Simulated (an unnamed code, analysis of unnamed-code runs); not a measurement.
# Li2ZnCl4 (Fd-3m): Li_i (6-fold void), q = −1, part 2 of 2

One charge state (−1) of a self-interstitial in Li2ZnCl4 (Fd-3m), run in a cell of 56 host atoms with 1 Li put in.

unnamed code; plane-wave PAW DFT, PBEsol; relaxation and single points of a defect supercell at fixed charge in a uniform background.

So far: Set-up; Relaxing the atoms, PBEsol.

## (3) Single point

Level of this step: plane-wave PAW DFT, PBEsol; single point of a charged defect supercell on the structure relaxed with PBEsol; PAW set soft_1 (unnamed code).

This run also reports how far each state near the gap is spread, and the spin density at the nuclei.

qm1_M2.point/input.yaml

```yaml
crystal:
  checkpoint: "../qm1_M2.relax_smeared.run"
  host: checkpoint
total_charge: -1
basis:
  ecutwfc: 420
  xc_grid: 2
hamiltonian:
  xc: pbesol
  pseudopotentials: { kind: paw, paw: { folder: soft_1 }, xc_functional: pbe }
kpoints:
  mp_grid: { grid: [1, 1, 1] }
magnetization:
  spin_polarized: true
  initial_magnetization: 2
  spin_locking: { lock_magnetization: hard }
scf:
  occupations: { method: fermi_dirac, width: 0.01 }
  max_iter: 80
output:
  forces: true
  eigenvalues: true
  charged_corrections:
    epsilon: 3.24
    static_epsilon: 8.04
    defect_position: [0.5, 0.5, 0.753276]
  eigenstates: { localisation: true }
  populations: true
  efg: {}
  band_densities: [{ bands: [v1, v1] }, { bands: [c1, c1] }]
  write_density: true
  write_potential: true
  volumetric_format: npy
checkpoint:
  read: "../qm1_M2.relax_smeared.run"
  write: "../qm1_M2.point.run"
  compress: false
  write_wavefunctions: false
  write_every: 100000
```

Run with:

```
$ dft run input.yaml --threads 4 --pin off --max-ram 7536MiB --backend cpu --events-out ev --progress --plain --runs-dir out
```

Numbers of over 12 decimals in the logs are rounded to 6 here.

The program printed:

```text
[...]
crystal.checkpoint: the structure is that of <dir>, a `relax` run, at its step 9: its result, under pbesol at a charge of -1 e; 57 atoms read, 0 with a starting moment; crystal.structure_sha256 for this input is
[...]
Crystal: 57 atoms, lattice volume = 1071.315 Å³
Basis set: ecut = 420 eV, 20863 PW (Γ), exchange–correlation on 144×144×144 points (8 copies of the dense FFT grid, shifted against one another)
Bands: 244, of which v1, the nominal top of the filled ones, is band 186 counted from 1 (185 counted from 0)
Symmetry: 1 space group operations
[...]
k-points: 1
[...]
Stability of the state it starts from, as read at its close in the collinear treatment: not read negative (Ritz values of 1 − χ₀K, real part plus size of imaginary part, from 1.1 to 1.3, by its mixing steps under no symmetry); [...]
Starting moments: Σ|m| = 2 μB on 57 of 57 sites; this step starts from the density that it was given
[...]
SCF iter   1: F=—  HF=-63722.703741 eV  |F-HF|=—  |Δ(HF+E_count)|=         —  Δρ=4.13e-7 (↑4.13e-7 ↓3.87e-7)  dr2=5.05e-9  dr2_m=2.84e-11  M=2.000 μB ∫|m|=2.131 μB  β_m=0.30  ethr=4.29e-12  ⟨swp⟩=4.5  Hψ=1195  notcnv=0
[...]
SCF iter   2: F=-63722.703741 eV  HF=-63722.703741 eV  |F-HF|=5.24e-10  |Δ(HF+E_count)|=  7.13e-10  Δρ=1.91e-7 (↑1.91e-7 ↓1.74e-7)  dr2=1.75e-9  dr2_m=1.61e-11  M=2.000 μB ∫|m|=2.131 μB  ethr=1.36e-12  ⟨swp⟩=7.0  Hψ=2212  notcnv=0
SCF 1 converged in 2 iterations: F = -63722.703741 eV  dr2 = 1.75e-9
[...]
SCF converged after 2 iterations
[...]
Magnetization: 2.0000 μB (187.0000 up, 185.0000 down)
Absolute magnetization: 2.1539 μB (∫|ρ↑−ρ↓|, with the PAW one-centre terms)
[...]
Per-site moments (μB) at R_I (Å): [(0.00404912, 0.975169), (0.00454627, 1.010262), (0.00454937, 1.010260), [... 54 left out ...]
Free energy (F): -63722.703741 eV
[...]
Internal energy: -63722.703741 eV  (E = F + TS)
E sigma→0 (E₀):  -63722.703741 eV
Fermi energy:    6.168920 (↑ 6.785305, ↓ 4.154153) eV
[...]
--- Forces (eV/Å), atoms counted from 1 ---
  atom   1  Li    -0.00008337    -0.00013512     0.00032783
  atom   2  Li     0.00048312     0.00093995     0.00108099
  [... 9 atoms left out ...]
  atom  12  Li     0.00017018     0.00001091     0.00041730
  [... 7 atoms left out ...]
  atom  20  Zn     0.00081870     0.00074887     0.00790681
  [... 1 atom left out ...]
  atom  22  Zn    -0.00110334     0.00099009    -0.00130397
  atom  23  Zn    -0.00068999     0.00061537    -0.00176684
  [... 2 atoms left out ...]
  atom  26  Cl    -0.00095550     0.00108683    -0.00467637
  [... 2 atoms left out ...]
  atom  29  Cl    -0.00195525    -0.00357202     0.00021351
  [... 18 atoms left out ...]
  atom  48  Cl     0.00296755     0.00181588     0.00157196
  [... 2 atoms left out ...]
  atom  51  Cl     0.00287882    -0.00270293    -0.00200051
  [... 5 atoms left out ...]
  atom  57  Li     0.00079678    -0.00112538    -0.00445712
  max |Σ_I F_I| component: 1.37e-5 eV/Å
--- PAW observables at the nuclei: V_zz in 10²¹ V/m², potentials from the cell's mean, atoms counted from 1 ---
  atom   1  Li V_zz =    +0.067784   η = 0.1620   by run symmetry: allowed
            electrostatic potential = -165.698304 V   contact ρ = 92.919617 e/Å³   contact ρ_s (e/Å³): all electrons +0.022822, valence +0.022323
  [... 20 lines on atoms farther from the defect left out ...]
  atom  12  Li V_zz =    +0.067914   η = 0.1668   by run symmetry: allowed
[...]
atom  20  Zn V_zz =    -4.992180   η = 0.9329   by run symmetry: allowed
[...]
atom  22  Zn V_zz =    +1.803037   η = 0.0435   by run symmetry: allowed
[...]
atom  23  Zn V_zz =    +1.815031   η = 0.0384   by run symmetry: allowed
[...]
atom  26  Cl V_zz =    +9.089252   η = 0.4005   by run symmetry: allowed
[...]
atom  29  Cl V_zz =    +5.882830   η = 0.5803   by run symmetry: allowed
[...]
atom  48  Cl V_zz =    +5.862999   η = 0.5821   by run symmetry: allowed
[...]
atom  51  Cl V_zz =    +9.071141   η = 0.4002   by run symmetry: allowed
[...]
atom  57  Li V_zz =    -0.079448   η = 0.0711   by run symmetry: allowed
[...]
--- Charged-cell corrections in eV (Makov–Payne, q = -1.000 e, ε = 3.240 of the electrons, 8.040 with the ions) ---
[...]
E_corr1          = +0.616182  (monopole, q²α_M/2εL)
  F Makov-Payne    = n/a  (the rows are of the electrons' constant alone; dft place-levels tells what screens the charge)
[...]
--- Band table (eV) ---
[...]
--- Löwdin populations: 57 sites ---
  site symbol       q [e]    m [muB]
     0     Li      2.3485     0.0092
     1     Li      2.3608     0.0091
  [... 9 atoms left out ...]
    11     Li      2.3485     0.0092
  [... 7 atoms left out ...]
    19     Zn     11.0353     0.4437
  [... 1 atom left out ...]
    21     Zn     10.7537     0.1527
    22     Zn     10.7550     0.1541
  [... 2 atoms left out ...]
    25     Cl      7.5967     0.0124
  [... 2 atoms left out ...]
    28     Cl      7.6054     0.0408
  [... 18 atoms left out ...]
    47     Cl      7.6056     0.0406
  [... 2 atoms left out ...]
    50     Cl      7.5967     0.0125
  [... 5 atoms left out ...]
    56     Li      2.3834     0.0340
  spilling = 0.007219 (of n_electrons = 372.000000)
--- Band densities, each state counted as filled ---
  window                                       electrons  max residual (eV)  cut levels
  bands: [v1, v1]                    1.000000 + 1.000000             5.0e-6           0
  bands: [c1, c1]                    1.000000 + 1.000000             7.8e-6           0
```

The job ended after 17 s (4 threads of Arm Neoverse V1, shared host; peak memory 1.6 GiB).

States next to the filling edge at the first k-point, on the run's own zero (eigenstates.tsv). The participation number counts the atoms that a state is spread over, of 57; bands count from 0.

| spin | band | energy (eV) | occupation | participation | largest share on | share |
| --- | --- | --- | --- | --- | --- | --- |
| down | 179 | 2.007 | 1.00 | 19.7 | Cl39 | 0.10 |
| down | 180 | 2.019 | 1.00 | 14.0 | Cl48 | 0.10 |
| down | 181 | 2.032 | 1.00 | 13.9 | Cl38 | 0.13 |
| down | 182 | 2.206 | 1.00 | 37.1 | Cl36 | 0.04 |
| down | 183 | 2.208 | 1.00 | 37.0 | Cl27 | 0.04 |
| down | 184 | 2.222 | 1.00 | 37.2 | Cl38 | 0.04 |
| down | 185 | 6.083 | 0.00 | 9.2 | Zn20 | 0.29 |
| down | 186 | 6.438 | 0.00 | 18.7 | Zn23 | 0.11 |
| down | 187 | 7.484 | 0.00 | 15.8 | Zn20 | 0.16 |
| down | 188 | 7.967 | 0.00 | 8.2 | Zn23 | 0.23 |
| down | 189 | 8.004 | 0.00 | 16.0 | Zn22 | 0.12 |
| up | 181 | 2.014 | 1.00 | 13.8 | Cl38 | 0.13 |
| up | 182 | 2.192 | 1.00 | 37.0 | Cl36 | 0.04 |
| up | 183 | 2.194 | 1.00 | 37.0 | Cl27 | 0.04 |
| up | 184 | 2.206 | 1.00 | 37.3 | Cl27 | 0.04 |
| up | 185 | 5.733 | 1.00 | 6.9 | Zn20 | 0.34 |
| up | 186 | 6.255 | 1.00 | 17.7 | Zn23 | 0.12 |
| up | 187 | 7.315 | 0.00 | 17.7 | Zn18 | 0.10 |
| up | 188 | 7.830 | 0.00 | 8.3 | Zn23 | 0.23 |
| up | 189 | 7.878 | 0.00 | 16.1 | Zn21 | 0.12 |
| up | 190 | 7.966 | 0.00 | 8.8 | Zn24 | 0.21 |
| up | 191 | 8.194 | 0.00 | 8.6 | Zn19 | 0.21 |

Under PBEsol at the zone centre alone, the highest filled state is spin up, spread over 18 of 57 atoms, and the lowest empty one, 0.17 eV below it, is spin down, spread over 9 of 57 atoms.

Valence electrons by atom (Löwdin), nearest atoms first, with the excess over far atoms of the same element, which can also hold differences between inequivalent host sites (the log counts sites from 0):

| atom | distance from the centre (Å) | electrons | excess |
| --- | --- | --- | --- |
| Li57 | 0.21 | 2.383 | 0.024 |
| Cl26 | 2.17 | 7.597 | -0.005 |
| Cl51 | 2.17 | 7.597 | -0.005 |
| Cl48 | 2.33 | 7.606 | 0.004 |
| Cl29 | 2.33 | 7.605 | 0.004 |
| Li12 | 2.60 | 2.348 | -0.011 |
| Li1 | 2.60 | 2.349 | -0.011 |
| Zn20 | 2.83 | 11.035 | 0.356 |

The largest moments in the atoms' spheres: Zn20 0.18, Zn23 0.06, Zn22 0.06, Zn21 0.05, Zn24 0.05, Cl43 0.05 μB.

Contact couplings A = (2/3) μ0 ge μB gN μN ρs / (2S h), for each element's most abundant magnetic isotope:

| atom | isotope | distance from the centre (Å) | contact spin density (e/Å³) | A (MHz) |
| --- | --- | --- | --- | --- |
| Zn20 | 67Zn | 2.83 | 30.4 | 632.1 |
| Zn23 | 67Zn | 3.67 | 11.4 | 236.6 |
| Zn22 | 67Zn | 3.66 | 11.3 | 234.7 |
| Zn21 | 67Zn | 6.24 | 9.31 | 193.4 |
| Zn24 | 67Zn | 6.23 | 9.31 | 193.3 |
| Zn19 | 67Zn | 5.74 | 3.33 | 69.1 |
| Zn18 | 67Zn | 5.75 | 3.33 | 69.1 |
| Zn17 | 67Zn | 7.66 | 3.28 | 68.2 |
| Cl43 | 35Cl | 4.47 | 1.72 | 55.8 |
| Cl38 | 35Cl | 4.46 | 1.72 | 55.8 |

Spin density in the ac plane at fractional y = 0.500, through the centre, with atoms of Zn and Li within 0.45 Å of it.

Ten even steps from '0' (-0.034 e/Å³) to '9' (0.073 e/Å³), each cell a mean:
```
33333333334588779743333333333
33333333333468997533333333333
33333333333345665433333333333
33333333333334443333333333333
33333333333333333333333333333
33333333333333333333333333333
33333333333333333333333333333
33333333333333333333333333333
33333333333333333333333333333
33333333333333333333333333333
33333333333333333333333333333
33333333333333333333333333333
33333333333333333333333333333
33333333333333333333333333333
33333333333333333333333333333
33333333333333333333333333333
33333333333333333333333333333
33333333333333333333333333333
33333333333333333333333333333
33333333333333333333333333333
33333333333334444333333333333
33333333333345445433333333333
33333333333563015643333333333
33333333334675546753333333333
```
Columns run along a (10.2 Å), rows up along c (10.2 Å). Atoms in or near the plane, at fractional coordinates: Zn at (0.00, 0.50), Zn at (0.50, 0.03), Li at (0.50, 0.77).

Electrostatic potential energy in the ac plane at fractional y = 0.500, through the centre, with atoms of Zn and Li within 0.45 Å of it. With pseudopotentials it is smooth inside the atoms' cores, unlike the true potential.

Values in eV, 13 rows by 16 columns, each cell a mean:
```
  8   7   7   9   9   9   5 -10 -14   2   8   9   9   8   7   8
  8   6   6   8   9   8   7   4   3   6   8   9   9   6   5   7
  9   8   8   9   9   8   5 -15 -22   1   8   9   9   8   8   8
  9   9   9   9   9   8   5  -7 -11   3   7   9   9   9   9   9
  7   7   8   9   8   7   6   6   6   6   6   8   9   8   7   7
-18   0   7   9   8   7   7   8   8   7   7   8   9   8   4 -14
-32 -12   7   9   9   8   8   8   8   8   8   9   9   8  -2 -31
-12   2   7   9   8   7   6   7   8   6   6   8   9   8   5  -8
  8   8   8   9   9   7   6   8   8   7   6   8   9   8   8   8
  9   9   9   9   9   9   9   9   9   9   9   9   9   9   9   9
  8   7   7   8   9   9   8   7   7   8   9   9   9   8   7   8
  8   6   6   8   9   8   5 -11 -16   1   8   9   9   7   6   7
  8   8   8   9   9   8  -2 -31 -32 -12   7   9   9   8   8   8
```
Columns run along a (10.2 Å; values clipped at the 3rd and 97th percentile), rows up along c (10.2 Å). Atoms in or near the plane, at fractional coordinates: Zn at (0.00, 0.50), Zn at (0.50, 0.03), Li at (0.50, 0.77).

Valence density in the ac plane at fractional y = 0.500, through the centre, with atoms of Zn and Li within 0.45 Å of it. It is the smooth field of the valence electrons, not physical close to the nuclei.

Ten steps, logarithmic in the rise over the least value, from '_' (0 e/Å³) to '@' (29 e/Å³), each cell a mean:
```
________________________..--==--::..______________________
__________________________........________________________
____......______________________________________......____
______....__________________..____________________....____
__________________________--++==..________________________
__________________________--****::________________________
__________________________..::::__________________________
__________________________________________________________
____________________......________....____________________
......______________....__________....________________....
++--..______________________________________________..::==
@@##::..____________________________________________..==%%
@@**::..____________________________________________..--##
--::..______________________________________________....--
..__________________....__________....__________________..
____________________....__________....____________________
__________________________________________________________
__________________________________________________________
__________________________________________________________
__________________________________________________________
______....__________________....__________________....____
______....______________..::==--::..______________....____
________________________::**@@%%==..______________________
________________________::**@@%%==..______________________
```
Columns run along a (10.2 Å), rows up along c (10.2 Å). Atoms in or near the plane, at fractional coordinates: Zn at (0.00, 0.50), Zn at (0.50, 0.03), Li at (0.50, 0.77).

From the caveats of place-levels on the PBEsol run of this state at the zone centre alone, each cut to its opening words:

- charge −1 (2 μB): it parts from the run at its places by a charge that spreads by about 4.7 Å along one vector (1.8 Å or more is wide), by its potential at epsilon 3.24, taken [...]
- charge −1 (2 μB): its only k-point is the zone centre, where a defect's energies can be off by tenths of an eV or more
- charge −1 (2 μB): its displacements don't fall off away from the defect: farther atoms stand 0.043 Å off the host's places
- charge −1 (2 μB): its moments are held at its close (magnetization.spin_locking), by a field of 0.086 eV a Bohr magneton, and its energy and levels are of the state that this [...]

## (4) Results

| Quantity | Value |
| --- | --- |
| charge | −1 |
| total moment | 2.00 μB, locked in the input |
| energy over the lowest state of this charge, uncorrected | 0.48 eV |
| energy gained in the first finished relaxation of this state as set up | 1.28 eV, from the start as set up |
| largest displacement from the places given at the start | 0.37 Å |
| neighbours of Li57 | Cl 2.24, Cl 2.24, Cl 2.30, Cl 2.30, Zn 2.63, Li 2.72, Li 2.73 Å |
| correction by place-levels, image charge and alignment (PBEsol) | 0.02 eV |
| highest filled state at the first k-point | spin up, spread over 18 of 57 atoms |
| lowest empty state at the first k-point | 0.17 eV below it, spin down, spread over 9 of 57 atoms |
| largest contact hyperfine coupling | 632 MHz (67Zn, Zn20) |

In words: At charge −1 the cell relaxes by 1.28 eV from its start (a figure that depends in part on that start) in its first finished relaxation; after the last one (PBEsol) atoms stand up to 0.37 Å from the places given at the start; at the first k-point the highest filled state is spread over 18 of 57 atoms and the lowest empty one lies 0.17 eV below it. place-levels (PBEsol) holds charge −1 at 0 μB (lowest) and 2 μB (0.40 eV over the lowest), and puts (0/−1) at 3.81 eV above the valence top, with a gap of 4.19 eV. Another run of this charge, with another spin or start, lies 0.48 eV lower under PBEsol at the zone centre alone, so this is not the ground state. The energy fell by 1.280 eV from the randomly displaced start; against the sites as typed, Li12 ends farthest off, by 0.37 Å, once the mean shift is taken out. Limits: sampling at the zone centre alone can move energies of charged and open-shell states by tenths of an eV or more in cells of this size; PBEsol makes the gap too small and tends to spread out bound carriers.

[Logs are printed without paths, hosts, clocks, repeated set-up lines and the standing remarks that a program may print on its own settings, such as how far it seeks lower states.]

[Hosts, paths, dates, database ids (printed as entryN), source tags and the programs' standing remarks are cut or masked in the printed files.]

[A defect's name tells the site on which it was built; relaxed atoms can leave that site.]

[For some hosts the program warned that the k-mesh of the response run may be too coarse for force constants and the static dielectric constant; such warnings are not shown here.]
